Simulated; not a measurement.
# One crystal, many levels of theory: SnSe2 (layers cut from the bulk crystal)

Aim: the gap of SnSe2 (layers cut from the bulk crystal) at several levels of theory on one structure, with the time that each takes.

Main program and level: unnamed code; density functionals, hybrids and G0W0, plane waves, PAW.

## Step 1: Set-up

The cell holds 3 atoms: 2 Se and 1 Sn. Its edges and angles: a = 3.827 Å, b = 3.827 Å, c = 29.600 Å, α = 90.0°, β = 90.0°, γ = 120.0°. It derives from SnSe2. Vacuum lies along c.

The structure was relaxed with PBE-D3(BJ). At the settings of the band run the largest force is still 0.08 eV/Å. The runs that relaxed it are not among those shown. The Coulomb interaction is cut off across the vacuum.

## Step 2: PBE on the 6×6×1 mesh

The cheap functional maps the bands first; the places of the edges decide which points the dearer methods must see.

This step: DFT, PBE, plane waves, PAW; PAW set soft_1.

input.yaml

```yaml
crystal:
  lattice:
    - [3.8274010816, 0.0, 0.0]
    - [-1.9137005408, 3.3146265671, 0.0]
    - [0.0, 0.0, 29.6]
  atoms:
    - { symbol: Se, position: [0.3333333333, 0.6666666667, 0.4459770115] }
    - { symbol: Sn, position: [0.0, 0.0, 0.5] }
    - { symbol: Se, position: [0.6666666667, 0.3333333333, 0.5540229885] }
  periodic: [true, true, false]
kpoints:
  mp_grid: { grid: [6, 6, 1] }
  band_path:
    path:
      - [0, 0, 0]
      - [0.5, 0, 0]
      - [0.3333333333333, 0.3333333333333, 0]
      - [0, 0, 0]
    npoints: 10
hamiltonian:
  xc: pbe
  pseudopotentials: { kind: paw, paw: { folder: soft_1 } }
scf:
  occupations: { method: fermi_dirac, width: 0.02 }
  n_extra_bands: 5
output:
  eigenvalues: true
  forces: true
  stress: true
  write_density: true
  write_potential: true
  elf: true
  volumetric_format: npy
```

Command:

```sh
dft run input.yaml --threads 2 --pin off --max-ram 92160MiB --backend cuda --events-out ev --progress --plain --runs-dir out --devices 1 --max-vram 13GiB
```

Numbers of over 12 decimals in the logs are rounded to 6 here.

The program printed:

```text
scf.n_extra_bands = 5 over 23 filled bands (N_el = 46.0): the run solves 28 bands
GPUs: using 1 of 1 available (devices: 1).
Engine: dft, x86_64-unknown-linux-gnu
Pseudopotentials: kind: paw
Pseudopotential: Se, paw, valence charge 16, recommended cutoff 420 eV (normal), soft_1/Se.paw
Pseudopotential: Sn, paw, valence charge 14, recommended cutoff 420 eV (normal), soft_1/Sn.paw
Functional definition: PBE
  parameter kappa = 0.804
  parameter beta = 0.066725
  exchange = pbe_x(kappa = kappa, mu = beta*pi^2/3)
  correlation = pbe_c(beta = beta)
device memory: the entry about to start is reckoned to put 2.9 GiB on a device that reports 62.5 GiB free (of which the cap on the GPU budget leaves the run 13.0 GiB)
GPU FFT provider: cuFFT
GPU libraries: cuBLAS 13.8.2, cuFFT 12.4.0, cuSOLVER 12.3.4
Crystal: 3 atoms, lattice volume = 375.518 Å³
Basis set: ecut = 420 eV, 7323 PW (Γ), exchange–correlation on 54×54×400 points (8 copies of the dense FFT grid, shifted against one another)
Bands: 28, of which v1, the nominal top of the filled ones, is band 23 counted from 1 (22 counted from 0)
Symmetry: 12 space group operations
Space group: P-3m1 (ITA 164), of the structure as read, at distance tolerance 7.2e-5 Å
k-points: 7 of 36
Non-local potential: Se, projectors of the file, l = 0: 2, l = 1: 2, l = 2: 3, l = 3: 1
Non-local potential: Sn, projectors of the file, l = 0: 2, l = 1: 2, l = 2: 2, l = 3: 1
PAW form: soft (Blöchl's): semilocal exchange-correlation on the pseudo side does not see the compensation charge
PAW one-centre angular grid: Se, 590 points (default); XC on 64 Gauss nodes
PAW one-centre angular grid: Sn, 590 points (default); XC on 64 Gauss nodes
Initial density: superposition of atomic densities (neutral atoms: chi_scale 0, normalization atom)
Initial wavefunctions: pseudopotential atomic-orbital guess
GPU buffer pool allocated for 145800 grid points (all kernels)
GPU transforms: local potential and band sums: pruned to the plane-wave sphere, on 25×25×200
Functional: x = pbe(κ = 0.804, μ = 0.219515), c = pbe(β = 0.066725)
iter 1 solved again at ethr=2.28e-3 eV; its pass at ethr=3.10e-3 eV (dr2=1.05e0 eV) is discarded
SCF iter   1: F=—  HF=-16963.746387 eV  |F-HF|=—  |Δ(HF+E_count)|=         —  Δρ=1.37e-2  dr2=1.05e0  ethr=2.28e-3  ⟨swp⟩=1.6  Hψ=1545  notcnv=0
preconditioner: auto → Resta (q_TF=auto, 1.923 Å⁻¹)  ε∞=1.4  [insulator: Δε(μ)=1.093 eV  Ē_g=15.574 eV  σ=0.020 eV  W_gap=1.00  n_scr=36 (ndim 8)  ℏωp=9.8 eV  f_vac=0.763  D(μ)=0.00/eV (n_scr^D=0)  ε∞_Penn≈1.4  vacuum switching on, ρ_ref=1.8e-2 e/Å³]
SCF iter   2: F=—  HF=-16963.484801 eV  |F-HF|=—  |Δ(HF+E_count)|=   2.62e-1  Δρ=5.94e-3  dr2=1.57e-1  ethr=2.27e-3  ⟨swp⟩=4.0  Hψ=377  notcnv=0
SCF iter   3: F=—  HF=-16963.466867 eV  |F-HF|=—  |Δ(HF+E_count)|=   1.79e-2  Δρ=3.13e-3  dr2=3.97e-2  ethr=3.41e-4  ⟨swp⟩=3.4  Hψ=385  notcnv=0  defer=6
SCF iter   4: F=—  HF=-16963.463210 eV  |F-HF|=—  |Δ(HF+E_count)|=   3.66e-3  Δρ=9.40e-4  dr2=2.70e-3  ethr=8.62e-5  ⟨swp⟩=3.0  Hψ=321  notcnv=0  defer=6
SCF iter   5: F=—  HF=-16963.463443 eV  |F-HF|=—  |Δ(HF+E_count)|=   2.33e-4  Δρ=1.49e-4  dr2=7.77e-5  ethr=5.86e-6  ⟨swp⟩=2.9  Hψ=320  notcnv=0  defer=6
SCF iter   6: F=—  HF=-16963.463561 eV  |F-HF|=—  |Δ(HF+E_count)|=   1.18e-4  Δρ=4.43e-5  dr2=7.75e-6  ethr=1.69e-7  ⟨swp⟩=3.4  Hψ=366  notcnv=0  defer=6
SCF iter   7: F=—  HF=-16963.463564 eV  |F-HF|=—  |Δ(HF+E_count)|=   2.78e-6  Δρ=1.29e-5  dr2=3.08e-7  ethr=1.69e-8  ⟨swp⟩=3.1  Hψ=303  notcnv=0  defer=6
SCF iter   8: F=-16963.463564 eV  HF=-16963.463564 eV  |F-HF|=1.07e-8  |Δ(HF+E_count)|=   4.17e-7  Δρ=1.76e-6  dr2=2.19e-8  ethr=2.17e-10  ⟨swp⟩=22.7  Hψ=2057  notcnv=0
SCF 1 converged in 8 iterations: F = -16963.463564 eV  dr2 = 2.19e-8
[...]
device memory: the entry about to start is reckoned to put 2.0 GiB on a device that reports 62.4 GiB free (of which the cap on the GPU budget leaves the run 13.0 GiB)
NSCF: frozen V_eff on 31 k-points
SCF converged after 8 iterations
Free energy (F): -16963.463564 eV
Harris-Foulkes:  -16963.463564 eV  (|F-HF|=1.07e-8)
Internal energy: -16963.463564 eV  (E = F + TS)
E sigma→0 (E₀):  -16963.463564 eV
Fermi energy:    -5.577239 eV
--- Per-component energies (eV) ---
  E_band       = -1498.742772
  E_kinetic    = 389.227485
  E_local      = -93461.266075  (includes V_loc(G=0)·N_el)
  E_nonlocal   = -563.659854
  E_hartree    = 46549.922639
  E_xc         = -295.038383
  E_vxc        = -259.755609  (∫ρ·V_xc dr)
  E_paw        = -8631.801313  (= ΣΔE_a)
  E_vpaw       = -703.160054  (= ΣTr[D̂ρ^β])
  E_aug_tail   = -0.000467  (compensation charges beyond the density's cutoff)
  E_ewald      = 39049.152404
  E_smearing   = -0.000000  (= −TS)
  E_closure    = 0.000000  (closes the sum)
  Σ components = -16963.463564   (vs F -16963.463564, Δ=0.00e0)
--- Forces (eV/Å), atoms counted from 1 ---
  atom   1  Se    -0.00000000     0.00000000    -0.07634492
  atom   2  Sn     0.00000000    -0.00000000     0.00000000
  atom   3  Se     0.00000000    -0.00000000     0.07634492
  max |Σ_I F_I| component: 4.63e-18 eV/Å
--- 2D stress c σ (N/m, compression-positive) ---
        1.014694       0.000000       0.000000
        0.000000       1.014694       0.000000
        0.000000       0.000000       0.000000
  P = ½ c Tr σ = 1.0147 N/m
--- Band table (eV; the first three rows and the last of 7) ---
  k-point 0: bands = [... 19 lower, -6.4237, -6.4237, -6.0367, -6.0367, -4.3743, -2.8491, -1.3408, -1.3408, ... 1 higher]
  k-point 1: bands = [... 19 lower, -7.2244, -7.0814, -6.9381, -5.9759, -3.7278, -2.1059, -1.0297 (-1.0297°), -0.8037, ... 1 higher]
  k-point 2: bands = [... 19 lower, -8.2325, -7.8583, -6.7297, -6.1864, -4.6738, -1.7964, -0.5932, -0.2688, ... 1 higher]
  k-point 6: bands = [... 19 lower, -9.6006, -9.2340, -6.8424, -6.8424, -4.1754, -0.7507, -0.7507, 0.6148, ... 1 higher]
  ° read free of the cell's end (the report's vacuum.weakly_bound_levels)
```

Run time: 5.6 s. Hardware: 1 × NVIDIA H100 80GB HBM3 (shared by 6 runs) with 2 threads of AMD EPYC 7R13 (Zen 3), shared host; peak memory 1 GiB; 5.8 s of CPU time.

This step gave:

```
filled bands                    : 23
gap                             : 0.7715 eV
valence top at                  : k = (0.100, 0.000, 0.000)
conduction bottom at            : M
least direct gap                : 1.117 eV
cell height                     : 29.60 Å
thickness between outer atoms   : 3.198 Å
ionisation potential (top face) : 5.964 eV
electron affinity (top face)    : 5.193 eV
```

The gap is indirect, with the least direct gap 0.35 eV higher.

## Step 3: PBE+SOC on the 6×6×1 mesh

The many-body steps leave out spin-orbit coupling, so its effect is taken from a two-component run, with twice the bands.

This step: DFT, PBE with spin-orbit coupling, plane waves, PAW; PAW set soft_1.

input.yaml, the sections that differ from step 2:

```yaml
kpoints:
  mp_grid: { grid: [6, 6, 1] }
  band_path:
    path:
      - [0.0, 0.0, 0.0]
      - [0.5, 0.0, 0.0]
      - [0.3333333333, 0.3333333333, 0.0]
      - [0.1, 0.0, 0.0]
    npoints: 1
hamiltonian:
  xc: pbe
  pseudopotentials: { kind: paw_fr, paw: { folder: soft_1 } }
scf:
  occupations: { method: fermi_dirac, width: 0.02 }
  n_extra_bands: 10
magnetization:
  noncollinear: true
  spin_orbit: true
# crystal, output: as in step 2
```

The program printed:

```text
[...]
GPUs: using 1 of 1 available (devices: 1).
[...]
non-collinear run that drives no moment, with spin-orbit: no starting moment large enough to seed its density (crystal.atoms[].spin), no starting occupations that ask for one, no magnetisation constraint and no magnetic field, so the semilocal B_xc is pinned to zero
[...]
GPU FFT provider: cuFFT
GPU libraries: cuBLAS 13.8.2, cuFFT 12.4.0, cuSOLVER 12.3.4
Crystal: 3 atoms, lattice volume = 375.518 Å³
Basis set: ecut = 420 eV, 7323 PW (Γ), exchange–correlation on 54×54×400 points (8 copies of the dense FFT grid, shifted against one another)
Bands: 56, of which v1, the nominal top of the filled ones, is band 46 counted from 1 (45 counted from 0)
Symmetry: 12 space group operations + 12 with time reversal
[...]
k-points: 7 of 36
[...]
--- Forces (eV/Å), atoms counted from 1 ---
  atom   1  Se    -0.00000000     0.00000000    -0.08159934
  atom   2  Sn    -0.00000000    -0.00000000     0.00000000
  atom   3  Se     0.00000000    -0.00000000     0.08159934
  max |Σ_I F_I| component: 2.10e-30 eV/Å
--- 2D stress c σ (N/m, compression-positive) ---
        1.040640       0.000000       0.000000
       -0.000000       1.040640       0.000000
        0.000000       0.000000       0.000000
  P = ½ c Tr σ = 1.0406 N/m
--- Band table (eV; the first three rows and the last of 7) ---
  k-point 0: bands = [... 42 lower, -6.1818, -6.1818, -5.9002, -5.9002, -4.3578, -4.3578, -2.8893, -2.8893, ... 6 higher]
  k-point 1: bands = [... 42 lower, -6.9042, -6.9042, -5.9638, -5.9638, -3.7223, -3.7223, -2.1416, -2.1416, ... 6 higher]
  k-point 2: bands = [... 42 lower, -6.7527, -6.7527, -6.1646, -6.1646, -4.6628, -4.6628, -1.8157, -1.8157, ... 6 higher]
  k-point 6: bands = [... 42 lower, -6.8763, -6.8763, -6.8044, -6.8044, -4.1690, -4.1690, -0.8467, -0.8467, ... 6 higher]
  ° read free of the cell's end (the report's vacuum.weakly_bound_levels)
[key lines of the parts left out:]
SCF converged after 8 iterations
Magnetization: |M| = 0.0000 μB,  M = (+0.0000, +0.0000, +0.0000) μB
Free energy (F): -16965.936549 eV
Fermi energy:    -5.546234 eV
```

The job ended after 9.8 s (1 × NVIDIA H100 80GB HBM3 (shared by 6 runs) with 2 threads; peak memory 1.2 GiB).

This step gave:

| Quantity | Value |
| --- | --- |
| gap | 0.7255 eV |
| valence top at | Γ |
| conduction bottom at | M |
| least direct gap | 1.104 eV |
| cell height | 29.60 Å |
| thickness between outer atoms | 3.198 Å |
| ionisation potential (top face) | 5.900 eV |
| electron affinity (top face) | 5.175 eV |

The gap stands −0.05 eV against PBE.

## Step 4: HSE06 on the 6×6×1 mesh

HSE06 mixes in a quarter of exact exchange at short range. Exchange couples all pairs of k points, which makes a full band path dear, so levels are read on the mesh and at chosen points.

This step: DFT, HSE06, plane waves, PAW; PAW set soft_1.

input.yaml, the sections that differ from step 3:

```yaml
hamiltonian:
  xc: hse06
  pseudopotentials: { kind: paw, paw: { folder: soft_1 } }
scf:
  occupations: { method: fixed }
  n_extra_bands: 5
output:
  eigenvalues: true
# crystal, kpoints: as in step 3
# magnetization: removed
```

The program printed:

```text
[...]
GPUs: using 1 of 1 available (devices: 1).
[...]
davidson cushion auto → on  (no smearing: the cushion is to keep the highest requested band from converging to the state above it; pin scf.eigensolver.cushion to override)
[...]
GPU FFT provider: cuFFT
GPU libraries: cuBLAS 13.8.2, cuFFT 12.4.0, cuSOLVER 12.3.4
Crystal: 3 atoms, lattice volume = 375.518 Å³
Basis set: ecut = 420 eV, 7323 PW (Γ)
[...]
k-point 0: bands = [... 19 lower, -7.0321, -7.0321, -6.5837, -6.5837, -4.1681, -2.5827, -0.9817, -0.9817, ... 1 higher]
  k-point 1: bands = [... 19 lower, -7.8818, -7.7443, -7.5805, -6.5188, -3.5070, -1.8068, -0.6761, -0.3906, ... 1 higher]
  k-point 2: bands = [... 19 lower, -9.0083, -8.5957, -7.3806, -6.7509, -4.5325, -1.4792, -0.2805, 0.1940, ... 1 higher]
  k-point 6: bands = [... 19 lower, -10.4986, -10.1010, -7.4877, -7.4877, -3.9764, -0.3708, -0.3708, 1.1328, ... 1 higher]
  the weakly bound empty levels are not read free of the cell's end (exact_exchange)
[key lines of the parts left out:]
Free energy (F): -16970.581607 eV
Fermi energy:    -6.518832 eV
```

Run time: 27 s. Hardware: 1 × NVIDIA H100 80GB HBM3 (shared by 6 runs) with 2 threads; peak memory 1.5 GiB; 25 s of CPU time.

This step gave:

```yaml
gap: 1.406 eV
valence_top_at: k = (0.100, 0.000, 0.000)
conduction_bottom_at: M
least_direct_gap: 1.787 eV
ionisation_potential_top_face: 6.507 eV
electron_affinity_top_face: 5.101 eV
```

The gap stands +0.63 eV against PBE.

## Step 5: G0W0@PBE, 6×6×1 mesh, 446 empty bands, screening to 65 eV, PAW set soft_1 files

G0W0 replaces the xc potential by the self-energy, built once from these orbitals. Only a window of levels is corrected, while the sums run over the empty bands that the input names. This step takes PAW set soft_1 files.

This step: G0W0 on PBE, plane waves, PAW; PAW set soft_1.

input.yaml

```yaml
crystal:
  lattice:
    - [3.8274010816, 0.0, 0.0]
    - [-1.9137005408, 3.3146265671, 0.0]
    - [0.0, 0.0, 29.6]
  atoms:
    - { symbol: Se, position: [0.3333333333, 0.6666666667, 0.4459770115] }
    - { symbol: Sn, position: [0.0, 0.0, 0.5] }
    - { symbol: Se, position: [0.6666666667, 0.3333333333, 0.5540229885] }
  periodic: [true, true, false]
kpoints:
  mp_grid: { grid: [6, 6, 1] }
hamiltonian:
  xc: pbe
  pseudopotentials: { kind: paw, paw: { folder: soft_1 } }
scf:
  occupations: { method: fixed }
  convergence: { dr2_threshold: 1.0e-10 }
gw:
  n_empty_bands: 446
  ecut_chi: 65.0
  qp_bands: [v2, c2]
  qp_kpoints: band_edges
  screening: { model: contour_deformation }
```

The program printed:

```text
GPUs: using 1 of 1 available (devices: 1).
[...]
GPU FFT provider: cuFFT
GPU libraries: cuBLAS 13.8.2, cuFFT 12.4.0, cuSOLVER 12.3.4
Crystal: 3 atoms, lattice volume = 375.518 Å³
Basis set: ecut = 420 eV, 7323 PW (Γ)
Bands: 28, of which v1, the nominal top of the filled ones, is band 23 counted from 1 (22 counted from 0)
[... 1 set-up line as in the run before ...]
[...]
k-points: 7 of 36
[...]
1    25     -2.1059    -7.7574    -3.5829   -11.8541  0.7672    -1.5820    -1.5922  root
[...]
6    22     -6.8425   -16.8285     2.0733   -14.2514  0.6929    -7.3600    -7.3463  root
     6    23     -6.8425   -16.8285     2.0733   -14.2514  0.6929    -7.3600    -7.3463  root
     6    24     -4.1755   -11.0832    -2.9602   -14.6511  0.7285    -3.5536    -3.5677  root
     6    25     -0.7508    -7.9014    -3.9056   -12.3698  0.7444    -0.1700    -0.1881  root
[key lines of the parts left out:]
SCF converged after 10 iterations
Free energy (F): -16963.463552 eV
Fermi energy:    -5.975976 eV
```

Elapsed: 20 s, on 1 × NVIDIA H100 80GB HBM3 (shared by 6 runs) with 2 threads; peak memory 1.9 GiB.

Numbers from this step:

```yaml
bands_summed: 469
plane_waves_in_the_screening_matrix: 477
g0w0_gap_on_the_mesh: 1.702 eV
k_of_the_valence_top: 0, 0.1667, 0
k_of_the_conduction_bottom: 0, -0.5, 0
starting_gap_on_the_mesh: 0.7831 eV
least_direct_g0w0_gap_on_the_computed_points: 2.067 eV
```

The gap on the mesh goes from 0.78 eV to 1.70 eV, a correction of +0.92 eV. Between the two edge states, bare exchange in place of the xc potential would open the gap by 5.11 eV, and correlation takes back 4.19 eV.

## Step 6: Gap and cost by level

Times are wall times on 1 × NVIDIA H100 80GB HBM3 (shared by 6 runs) with 2 threads of AMD EPYC 7R13 (Zen 3), shared host, good to a factor of about two. G0W0 rows are gaps on the mesh, lowered by the amount that the mesh misses the start's edges, a rough step that assumes the same correction there, and left as they are where G0W0 moved an edge. Each GW time includes its own self-consistent start, and the row with a band path holds that path's cost.

```
   level   mesh  empty bands, cutoff  gap (eV)  least direct gap (eV)   time
     PBE  6×6×1                    -      0.77                   1.12  5.6 s
 PBE+SOC  6×6×1                    -      0.73                   1.10  9.8 s
   HSE06  6×6×1                    -      1.41                   1.79   27 s
G0W0@PBE  6×6×1           446, 65 eV      1.69                      -   20 s
```

## Step 7: Outcome

- PBE: 0.77 eV
- PBE+SOC: 0.73 eV
- HSE06: 1.41 eV
- G0W0@PBE: 1.69 eV (469 bands)
- how G0W0 is read: gap on the mesh, lowered by the amount that the mesh misses the start's edges, a rough step that assumes the same correction there
- known limits: not at the basis limit; coarse mesh for a sheet; no spin-orbit coupling

No functional comes within 0.25 eV of G0W0@PBE. Of the functionals, HSE06 lies nearest G0W0@PBE (−0.28 eV). Spin-orbit coupling changes the PBE gap by −0.05 eV; only rows marked SOC hold it. Bands and cutoff are finite, so the gap is not at the basis limit. The miss can reach some tenths of an eV and take either sign; the mesh is an error of its own. The mesh in the plane is coarse for a sheet; gap and any exciton binding can still move on denser ones.

[Paths, hosts, dates, memory and timing lines, banners, echoed tables and standing remarks are left out of the program output.]

[Logs are printed without paths, hosts, clocks, repeated set-up lines and the standing remarks that a program may print on its own settings, such as how far it seeks lower states.]

[Runs of the session that timed out or met a known fault of the program may be left out.]

[Cells called generated may have been cut or substituted from an entry of the Crystallography Open Database or the Materials Project.]

[Hosts, paths, dates, database ids (printed as entryN), source tags and the programs' standing remarks are cut or masked in the printed files.]
